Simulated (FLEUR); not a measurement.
# MnSe: cost and accuracy of the basis cutoff, part 4 of 4

Aim: see how far the moments and order energies of MnSe move with the basis cutoff, and what each rung costs.

FLEUR MaX-R8.1; PBE with U = 3.2 eV on Mn d; all-electron FLAPW, Dirac cores, scalar-relativistic bands.

So far, largest spin moment in the muffin-tin sphere (μB): step 2 (rung 1 (Kmax 2.16 1/bohr), start ferro +) 3.99; step 7 (rung 3 (Kmax 3.24 1/bohr), start antiferro q=(0,0,1/2) +-) 4.48; step 8 (rung 4 (Kmax 3.78 1/bohr), start ferro +) 4.56; step 9 (rung 4 (Kmax 3.78 1/bohr), start antiferro q=(0,0,1/2) +-) 4.49; step 10 (rung 5 (Kmax 4.32 1/bohr), start ferro +) 4.56.

The database entry behind the starting cell is an old determination (1938), so it need not match the best structure at ambient conditions.

### Step 11. Rung 5 (Kmax 4.32 1/bohr), start antiferro q=(0,0,1/2) +-

The k list default-1 (kpts.xml, not shown) is a Γ-centred 6×6×3 mesh.

File inp.xml:

```
<?xml version="1.0" encoding="UTF-8" standalone="no"?>
<fleurInput fleurInputVersion="0.39">
   <comment>
      MnSe
   </comment>
   <calculationSetup>
      <cutoffs Kmax="4.32" Gmax="13.0" GmaxXC="13.0" numbands="0"/>
      <scfLoop itmax="130" minDistance="0.0001" maxIterBroyd="15" imix="Anderson" alpha="0.05" precondParam="0.0" spinf="2.0" sdNocoIR="T"/>
      <coreElectrons ctail="T" frcor="F" kcrel="0" coretail_lmax="0"/>
      <xcFunctional name="pbe" relativisticCorrections="F"/>
      <magnetism jspins="2"/>
      <soc l_soc="F" theta="0.0" phi="0.0" spav="F"/>
      <expertModes spex="0" secvar="F"/>
      <geometryOptimization l_f="F" forcealpha="1.0" forcemix="BFGS" epsdisp="0.00001" epsforce="0.00001"/>
      <ldaU l_linMix="F" mixParam="0.05" spinf="1.0"/>
   </calculationSetup>
   <cell>
      <bzIntegration valenceElectrons="62.0" mode="hist" fermiSmearingEnergy="0.00183747">
         <kPointListSelection listName="default-1"/>
         <xi:include xmlns:xi="http://www.w3.org/2001/XInclude" href="kpts.xml"> </xi:include>
      </bzIntegration>
      <xi:include xmlns:xi="http://www.w3.org/2001/XInclude" href="sym.xml"> </xi:include>
      <bulkLattice scale="1.0">
         <bravaisMatrix>
            <row-1>    0.0000000000000000     5.4991030225859996     5.4991030225859996</row-1>
            <row-2>    5.4991030225859996     0.0000000000000000     5.4991030225859996</row-2>
            <row-3>   10.9982060451719992    10.9982060451719992     0.0000000000000000</row-3>
         </bravaisMatrix>
      </bulkLattice>
   </cell>
   <atomSpecies>
      <species name="Manganese 4.500" element="Mn" atomicNumber="25">
         <mtSphere radius="2.32" gridPoints="767" logIncrement="0.016"/>
         <atomicCutoffs lmax="8" lnonsphr="6"/>
         <electronConfig flipSpins="F">
            <coreConfig>(1s1/2) (2s1/2) (2p1/2) (2p3/2)</coreConfig>
            <valenceConfig>(3s1/2) (3p1/2) (3p3/2) (4s1/2) (3d3/2) (3d5/2)</valenceConfig>
            <stateOccupation state="(3d3/2)" spinUp="1.75" spinDown="0.25"/>
            <stateOccupation state="(3d5/2)" spinUp="3.0" spinDown="0.0"/>
         </electronConfig>
         <energyParameters s="4" p="4" d="3" f="4"/>
         <ldaU l="2" U="3.2" J="0.0" l_amf="F"/>
         <lo type="SCLO" l="0" n="3" eDeriv="0"/>
         <lo type="SCLO" l="1" n="3" eDeriv="0"/>
      </species>
      <species name="Manganese -4.500" element="Mn" atomicNumber="25">
         <mtSphere radius="2.32" gridPoints="767" logIncrement="0.016"/>
         <atomicCutoffs lmax="8" lnonsphr="6"/>
         <electronConfig flipSpins="F">
            <coreConfig>(1s1/2) (2s1/2) (2p1/2) (2p3/2)</coreConfig>
            <valenceConfig>(3s1/2) (3p1/2) (3p3/2) (4s1/2) (3d3/2) (3d5/2)</valenceConfig>
            <stateOccupation state="(3d3/2)" spinUp="0.25" spinDown="1.75"/>
            <stateOccupation state="(3d5/2)" spinUp="0.0" spinDown="3.0"/>
         </electronConfig>
         <energyParameters s="4" p="4" d="3" f="4"/>
         <ldaU l="2" U="3.2" J="0.0" l_amf="F"/>
         <lo type="SCLO" l="0" n="3" eDeriv="0"/>
         <lo type="SCLO" l="1" n="3" eDeriv="0"/>
      </species>
      <species name="Selenium (Se)" element="Se" atomicNumber="34">
         <mtSphere radius="2.32" gridPoints="767" logIncrement="0.016"/>
         <atomicCutoffs lmax="8" lnonsphr="6"/>
         <electronConfig flipSpins="F">
            <coreConfig>(1s1/2) (2s1/2) (2p1/2) (2p3/2) (3s1/2) (3p1/2) (3p3/2)</coreConfig>
            <valenceConfig>(4s1/2) (3d3/2) (3d5/2) (4p1/2) (4p3/2)</valenceConfig>
            <stateOccupation state="(4p1/2)" spinUp="0.666667" spinDown="0.666667"/>
            <stateOccupation state="(4p3/2)" spinUp="1.333333" spinDown="1.333333"/>
         </electronConfig>
         <energyParameters s="4" p="4" d="3" f="4"/>
      </species>
   </atomSpecies>
   <atomGroups>
      <atomGroup species="Manganese 4.500">
         <relPos label="                   1">.0000000000 .0000000000 .0000000000</relPos>
         <force calculate="T" relaxXYZ="TTT"/>
      </atomGroup>
      <atomGroup species="Manganese -4.500">
         <relPos label="                   2">.0000000000 .0000000000 1.000/2.000</relPos>
         <force calculate="T" relaxXYZ="TTT"/>
      </atomGroup>
      <atomGroup species="Selenium (Se)">
         <relPos label="                   3">1.000/4.000 1.000/4.000 1.000/8.000</relPos>
         <force calculate="T" relaxXYZ="TTT"/>
      </atomGroup>
      <atomGroup species="Selenium (Se)">
         <relPos label="                   4">1.000/4.000 1.000/4.000 -3.000/8.000</relPos>
         <force calculate="T" relaxXYZ="TTT"/>
      </atomGroup>
   </atomGroups>
   <output dos="F" band="F" slice="F">
      <bandDOS minEnergy="-.5*Htr" maxEnergy="0.5*Htr" sigma="0.015" storeEVData="T"/>
      <plotting iplot="0" polar="F">
         <plot TwoD="T" vec1="  1.0  0.0  0.0" vec2="  0.0  1.0  0.0" vec3="  0.0  0.0  1.0" zero="  0.0  0.0  0.0" file="plot"/>
      </plotting>
      <moessbauerParams electricFieldGradient="F" isomerShift="F" coreHyperfine="F" valenceHyperfine="F"/>
   </output>
</fleurInput>
```

File crystal.txt:

```
MnSe
&input film=F cartesian=F /
0.00000000000  2.91000000000  2.91000000000
2.91000000000  0.00000000000  2.91000000000
5.82000000000  5.82000000000  0.00000000000
1.8897261246
1.0 1.0 1.0

4
25 0.00000000000  0.00000000000  0.00000000000 : 4.500
25 0.00000000000  0.00000000000  0.50000000000 : -4.500
34 0.25000000000  0.25000000000  0.12500000000
34 0.25000000000  0.25000000000  0.62500000000

&kpt div1=6 div2=6 div3=3 gamma=T /
```

Command:

```console
> OMP_NUM_THREADS=1 inpgen -f crystal.txt > inpgen.log  # inp.xml is then edited as shown
> OMP_NUM_THREADS=1 mpirun -n 4 fleur_MPI > fleur.log
```

Output:

```text
[banner, memory and clock lines left out]
Welcome to FLEUR        (www.flapw.de)
      MaX-Release 8.1          (www.max-centre.eu)

 ========== k-point set info ==========
 Selected k-point list: default-1
 k-point list type: mesh
 0 x 0 x 0
 Number of k points: 36

 [... set-up left out ...]
 no density matrix found ... skipping LDA+U
 Reset of history
 Iteration:     1   Distance:       5.23638278 me/bohr^3
 Iteration:     2   Distance:       5.33099751 me/bohr^3
 Iteration:     3   Distance:       5.01051838 me/bohr^3
 Iteration:     4   Distance:       2.12460558 me/bohr^3
[...]
[... left out ...]
            <freeEnergy value="-7177.7498450689"/>
            <extrapolationTo0K value="-7177.7498450689"/>
         </totalEnergy>
         [... left out ...]
         <ldaUDensityMatrixConvergence>
            <distance spin="1" distance="0.000002"/>
            <distance spin="2" distance="0.000002"/>
         </ldaUDensityMatrixConvergence>
         <densityConvergence units="me/bohr^3">
            <chargeDensity spin="1" distance="0.0000299585"/>
            <chargeDensity spin="2" distance="0.0000299582"/>
            <overallChargeDensity distance="0.0000420177"/>
            <spinDensity distance="0.0000427145"/>
         </densityConvergence>
      </iteration>
```

Wall time 8.9 min (4 MPI ranks of Arm Neoverse N1, shared host); peak memory 0.62 GiB.

Read from the output:

| Property | Result |
| --- | --- |
| free energy | -195316.5234 eV |
| program's band gap on this mesh (in a metal only a level spacing) | 1.783 eV |
| magnetization | 0 μB |
| final state | antiferromagnetic |
| largest moment | 4.493 μB |

This start lies -71.6 meV a seeded atom from the first, a change of -0.9 meV since rung 4; its largest moment is 4.49 μB.

### Step 12. An attempt with other settings

A slip in the input shows what the program catches and what it lets pass.

File inp.xml:

```
<?xml version="1.0" encoding="UTF-8" standalone="no"?>
<fleurInput fleurInputVersion="0.39">
   <comment>
      MnSe
   </comment>
   <calculationSetup>
      <cutoffs Kmax="3.6" Gmax="10.8" GmaxXC="10.8" numbands="0"/>
      <scfLoop itmax="50" minDistance="0.0001" maxIterBroyd="15" imix="Anderson" alpha="0.05" precondParam="0.0" spinf="2.0" sdNocoIR="T"/>
      <coreElectrons ctail="T" frcor="F" kcrel="0" coretail_lmax="0"/>
      <xcFunctional name="pbe" relativisticCorrections="F"/>
      <magnetism jspins="2"/>
      <soc l_soc="F" theta="0.0" phi="0.0" spav="F"/>
      <expertModes spex="0" secvar="F"/>
      <geometryOptimization l_f="F" forcealpha="1.0" forcemix="BFGS" epsdisp="0.00001" epsforce="0.00001"/>
      <ldaU l_linMix="F" mixParam="0.05" spinf="1.0"/>
   </calculationSetup>
   <cell>
      <bzIntegration valenceElectrons="31.0" mode="hist" fermiSmearingEnergy="0.00183747">
         <kPointListSelection listName="default-1"/>
         <xi:include xmlns:xi="http://www.w3.org/2001/XInclude" href="kpts.xml"> </xi:include>
      </bzIntegration>
      <xi:include xmlns:xi="http://www.w3.org/2001/XInclude" href="sym.xml"> </xi:include>
      <bulkLattice scale="1.0">
         <bravaisMatrix>
            <row-1>    0.0000000000000000     5.4991030225859996     5.4991030225859996</row-1>
            <row-2>    5.4991030225859996     0.0000000000000000     5.4991030225859996</row-2>
            <row-3>    5.4991030225859996     5.4991030225859996     0.0000000000000000</row-3>
         </bravaisMatrix>
      </bulkLattice>
   </cell>
   <atomSpecies>
      <species name="Manganese 4.500" element="Mn" atomicNumber="25">
         <mtSphere radius="3.40" gridPoints="767" logIncrement="0.016"/>
         <atomicCutoffs lmax="8" lnonsphr="6"/>
         <electronConfig flipSpins="F">
            <coreConfig>(1s1/2) (2s1/2) (2p1/2) (2p3/2)</coreConfig>
            <valenceConfig>(3s1/2) (3p1/2) (3p3/2) (4s1/2) (3d3/2) (3d5/2)</valenceConfig>
            <stateOccupation state="(3d3/2)" spinUp="1.75" spinDown="0.25"/>
            <stateOccupation state="(3d5/2)" spinUp="3.0" spinDown="0.0"/>
         </electronConfig>
         <energyParameters s="4" p="4" d="3" f="4"/>
         <ldaU l="2" U="3.2" J="0.0" l_amf="F"/>
         <lo type="SCLO" l="0" n="3" eDeriv="0"/>
         <lo type="SCLO" l="1" n="3" eDeriv="0"/>
      </species>
      <species name="Selenium (Se)" element="Se" atomicNumber="34">
         <mtSphere radius="3.40" gridPoints="767" logIncrement="0.016"/>
         <atomicCutoffs lmax="8" lnonsphr="6"/>
         <electronConfig flipSpins="F">
            <coreConfig>(1s1/2) (2s1/2) (2p1/2) (2p3/2) (3s1/2) (3p1/2) (3p3/2)</coreConfig>
            <valenceConfig>(4s1/2) (3d3/2) (3d5/2) (4p1/2) (4p3/2)</valenceConfig>
            <stateOccupation state="(4p1/2)" spinUp="0.666667" spinDown="0.666667"/>
            <stateOccupation state="(4p3/2)" spinUp="1.333333" spinDown="1.333333"/>
         </electronConfig>
         <energyParameters s="4" p="4" d="3" f="4"/>
      </species>
   </atomSpecies>
   <atomGroups>
      <atomGroup species="Manganese 4.500">
         <relPos label="                   1">.0000000000 .0000000000 .0000000000</relPos>
         <force calculate="T" relaxXYZ="TTT"/>
      </atomGroup>
      <atomGroup species="Selenium (Se)">
         <relPos label="                   2">1.000/4.000 1.000/4.000 1.000/4.000</relPos>
         <force calculate="T" relaxXYZ="TTT"/>
      </atomGroup>
   </atomGroups>
   <output dos="F" band="F" slice="F">
      <bandDOS minEnergy="-.5*Htr" maxEnergy="0.5*Htr" sigma="0.015" storeEVData="T"/>
      <plotting iplot="0" polar="F">
         <plot TwoD="T" vec1="  1.0  0.0  0.0" vec2="  0.0  1.0  0.0" vec3="  0.0  0.0  1.0" zero="  0.0  0.0  0.0" file="plot"/>
      </plotting>
      <moessbauerParams electricFieldGradient="F" isomerShift="F" coreHyperfine="F" valenceHyperfine="F"/>
   </output>
</fleurInput>
```

File crystal.txt:

```
MnSe
&input film=F cartesian=F /
0.00000000000  2.91000000000  2.91000000000
2.91000000000  0.00000000000  2.91000000000
2.91000000000  2.91000000000  0.00000000000
1.8897261246
1.0 1.0 1.0

2
25 0.00000000000  0.00000000000  0.00000000000 : 4.500
34 0.25000000000  0.25000000000  0.25000000000

&kpt div1=6 div2=6 div3=6 gamma=T /
```

Output:

```text
Welcome to FLEUR        (www.flapw.de)
      MaX-Release 8.1          (www.max-centre.eu)
**************FLEUR-Error*****************
Error message: Overlapping MT-radii of two neighbours detected.
Error occurred in subroutine: chkmt
Error from PE:0/4
*****************************************

Memory (rank 0): 0.028 GB (peak 0.028 GB)
```

It took 2.7 s on 4 MPI ranks; peak memory 0.1 GiB.

The program refused the input before any cycle.

The program's message: “Overlapping MT-radii of two neighbours detected.”

The fault in the input: spheres that overlap.

Muffin-tin spheres may not overlap; the radii must fit the shortest distances.

### Step 13. Side by side

Ladder, by row:

```csv
rung,Kmax (1/bohr),state from the first start,state from the second start,second less first (meV a seeded atom),"moment, first (μB)","moment, second (μB)","CPU time (s), all starts"
1,2.16,ferromagnetic,antiferromagnetic,-135.4,3.987,3.833,174.9
2,2.7,ferromagnetic,antiferromagnetic,-72.28,4.479,4.401,212.1
3,3.24,ferromagnetic,antiferromagnetic,-71.34,4.554,4.484,429.6
4,3.78,ferromagnetic,antiferromagnetic,-70.65,4.563,4.493,825.1
5,4.32,ferromagnetic,antiferromagnetic,-71.58,4.563,4.493,2228
```

### Step 14. Results

| Property | Result |
| --- | --- |
| range of the moment in the table, second start | 3.83 to 4.49 μB |
| range of CPU time | 2.9 min to 37 min |
| range of the energy difference | -135 to -70.7 meV a seeded atom |
| first rung from which all stay within 3.6 meV of the last, moments within 0.06 μB | 3 |

In words: From rung 3 on the result stays within 0.93 meV of the last rung, inside the margin of 3.6 meV (5 % of the last value, 2 meV at least; moments within 0.06 μB), at 19 % of the last rung's cost. The second start ends lower on every rung, so the sign of the difference is steady; whether functional and cell give the true order is another matter. Differences are of free energies, so a wide smearing enters them.

[Logs and program files are shortened in this print: banners, set-up blocks, solver, clock and traceback lines can be left out without a mark of their own.]

[Logs are printed without paths, hosts, clocks, repeated set-up lines and the standing remarks that a program may print on its own settings, such as how far it seeks lower states.]

[Hosts, paths, dates, database ids (printed as entryN), source tags and the programs' standing remarks are cut or masked in the printed files.]

[Where a cell is said to come from a database of computed structures, the database is the Materials Project.]
